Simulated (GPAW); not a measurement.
Consider AlHO2 (delta-AlOOH, Pmn2_1).

```cif
data_structure
_symmetry_space_group_name_H-M 'P 1'
_symmetry_Int_Tables_number 1
_cell_length_a 2.8320
_cell_length_b 4.2242
_cell_length_c 4.7125
_cell_angle_alpha 90.000
_cell_angle_beta 90.000
_cell_angle_gamma 90.000
_cell_volume 56.38
loop_
_atom_site_label
_atom_site_type_symbol
_atom_site_fract_x
_atom_site_fract_y
_atom_site_fract_z
_atom_site_occupancy
Al1 Al 0.50000 0.27490 0.50000 1
Al2 Al 0.00000 0.72510 0.00000 1
O3 O 0.50000 0.99920 0.85300 1
O4 O 0.00000 0.00080 0.35300 1
O5 O 0.50000 0.49870 0.15600 1
O6 O 0.00000 0.50130 0.65600 1
H7 H 0.50000 0.19980 0.98340 1
H8 H 0.00000 0.80020 0.48340 1
```

Absorber: atom 1, with 2 O at 1.86 Å, 1 O at 1.88 Å, 2 O at 1.96 Å and 1 O at 2.03 Å (distorted octahedral, site symmetry m). Method: GPAW, LDA, full core hole (charged cell), 32-atom cell with 6.3 Å between holes, 3×3×3 k points, dipole transitions, Gaussian full width 0.9 eV up to 4 eV, rising linearly to 3.5 eV at 25 eV.

Where do the maxima of the Al K edge fall?

Main maxima up to 24 eV above the zero (height): 0.9 eV (0.23), 3.6 eV (4.37) and 6.7 eV (2.09). A K edge sees empty p states on the absorber. The total-energy difference plus the lowest empty eigenvalue puts the zero at 1567.49 eV. One term is added: -13.88 eV, since the hole is spin-paired here and a spin-polarised one costs that much less in the free atom (computed apart). The photon energy is then 1553.61 eV. The tabulated edge of the element is 1559 eV. The functional and the charged cell's background leave an error in such absolute values: in the free atom LDA prices this hole 7.2 eV below PBE (computed apart), and PBE is itself good to a few eV.

The Al K spectrum (energy from the lowest empty level; intensity scaled to a mean of 1 over the first 20 eV; polarised curves are means over the symmetry-equivalent atoms):

| E (eV) | isotropic | ε ∥ x | ε ∥ y | ε ∥ z |
| --- | --- | --- | --- | --- |
| -2.0 | 0.00 | 0.00 | 0.00 | 0.00 |
| -1.5 | 0.00 | 0.00 | 0.00 | 0.00 |
| -1.0 | 0.00 | 0.00 | 0.00 | 0.00 |
| -0.5 | 0.00 | 0.00 | 0.01 | 0.00 |
| 0.0 | 0.03 | 0.00 | 0.07 | 0.01 |
| 0.5 | 0.14 | 0.00 | 0.35 | 0.07 |
| 1.0 | 0.22 | 0.00 | 0.53 | 0.14 |
| 1.5 | 0.09 | 0.00 | 0.21 | 0.06 |
| 2.0 | 0.12 | 0.05 | 0.23 | 0.10 |
| 2.5 | 0.73 | 0.23 | 0.95 | 1.01 |
| 3.0 | 2.58 | 0.92 | 3.15 | 3.67 |
| 3.5 | 4.29 | 2.79 | 5.48 | 4.60 |
| 4.0 | 3.79 | 3.94 | 3.66 | 3.77 |
| 4.5 | 2.19 | 2.38 | 1.61 | 2.59 |
| 5.0 | 1.45 | 1.62 | 1.13 | 1.60 |
| 5.5 | 1.58 | 1.89 | 1.22 | 1.61 |
| 6.0 | 1.91 | 2.32 | 1.52 | 1.88 |
| 6.5 | 2.08 | 2.59 | 1.79 | 1.86 |
| 7.0 | 2.06 | 2.87 | 1.74 | 1.58 |
| 7.5 | 1.91 | 2.89 | 1.50 | 1.35 |
| 8.0 | 1.67 | 2.41 | 1.40 | 1.21 |
| 8.5 | 1.37 | 1.75 | 1.34 | 1.02 |
| 9.0 | 1.06 | 1.20 | 1.18 | 0.80 |
| 9.5 | 0.82 | 0.84 | 0.96 | 0.67 |
| 10.0 | 0.69 | 0.66 | 0.73 | 0.67 |
| 10.5 | 0.58 | 0.57 | 0.52 | 0.67 |
| 11.0 | 0.48 | 0.51 | 0.34 | 0.59 |
| 11.5 | 0.38 | 0.47 | 0.23 | 0.44 |
| 12.0 | 0.33 | 0.47 | 0.20 | 0.31 |
| 12.5 | 0.32 | 0.50 | 0.24 | 0.23 |
| 13.0 | 0.36 | 0.53 | 0.31 | 0.23 |
| 13.5 | 0.40 | 0.56 | 0.38 | 0.27 |
| 14.0 | 0.44 | 0.54 | 0.44 | 0.33 |
| 14.5 | 0.47 | 0.50 | 0.50 | 0.41 |
| 15.0 | 0.49 | 0.45 | 0.55 | 0.48 |
| 15.5 | 0.51 | 0.41 | 0.57 | 0.54 |
| 16.0 | 0.51 | 0.38 | 0.56 | 0.58 |
| 16.5 | 0.50 | 0.36 | 0.55 | 0.60 |
| 17.0 | 0.50 | 0.34 | 0.54 | 0.61 |
| 17.5 | 0.50 | 0.33 | 0.54 | 0.62 |
| 18.0 | 0.50 | 0.33 | 0.54 | 0.64 |
| 18.5 | 0.51 | 0.35 | 0.53 | 0.66 |
| 19.0 | 0.52 | 0.39 | 0.50 | 0.67 |
| 19.5 | 0.52 | 0.44 | 0.46 | 0.68 |
| 20.0 | 0.53 | 0.48 | 0.43 | 0.67 |
| 20.5 | 0.52 | 0.51 | 0.42 | 0.64 |
| 21.0 | 0.52 | 0.52 | 0.43 | 0.60 |
| 21.5 | 0.51 | 0.52 | 0.46 | 0.55 |
| 22.0 | 0.50 | 0.51 | 0.49 | 0.50 |
| 22.5 | 0.49 | 0.50 | 0.53 | 0.46 |
| 23.0 | 0.49 | 0.50 | 0.56 | 0.43 |
| 23.5 | 0.50 | 0.50 | 0.59 | 0.42 |
| 24.0 | 0.51 | 0.50 | 0.62 | 0.42 |
| 24.5 | 0.52 | 0.50 | 0.65 | 0.42 |
| 25.0 | 0.54 | 0.51 | 0.68 | 0.44 |
| 25.5 | 0.55 | 0.51 | 0.70 | 0.46 |
| 26.0 | 0.56 | 0.50 | 0.71 | 0.48 |
| 26.5 | 0.56 | 0.49 | 0.70 | 0.50 |
| 27.0 | 0.55 | 0.47 | 0.67 | 0.50 |
| 27.5 | 0.53 | 0.45 | 0.62 | 0.50 |
| 28.0 | 0.49 | 0.42 | 0.57 | 0.49 |
| 28.5 | 0.46 | 0.40 | 0.51 | 0.47 |

The holes are only 6.3 Å apart, so the shape is probably not converged with cell size; no larger cell was run here. The mesh is coarse (0.38 Å⁻¹ between points), so small maxima may be mesh ripples. The structure is a published determination, not relaxed.

Wall times of the underlying runs (GPAW, LDA, AlHO2, cutoff 500 eV), all on 4 MPI ranks of Arm Neoverse V2, shared host:

| run | atoms | k-mesh | spectrum's k-mesh | empty bands | core hole | wall time |
| --- | --- | --- | --- | --- | --- | --- |
| SCF | 8 | 9×6×5 | – | – | – | 12 s |
| core-level spectrum | 32 | 3×3×3 | 3×3×3 | 137 | FCH | 3.8 min |

[Banner, clock and machine lines of the logs are left out without a mark of their own.]

[Logs are printed without paths, hosts, clocks, repeated set-up lines and the standing remarks that a program may print on its own settings, such as how far it seeks lower states.]

[Hosts, paths, dates, database ids (printed as entryN), source tags and the programs' standing remarks are cut or masked in the printed files.]

[Lists of maxima count a maximum above −3 eV only where it reaches 4 % of the highest in the window and stands out from its surroundings by 2 % of it (1.5 % where it reaches 55 %); shoulders and weaker maxima are passed over, and of the rest the first, up to two pre-edge ones and the few strongest are named.]
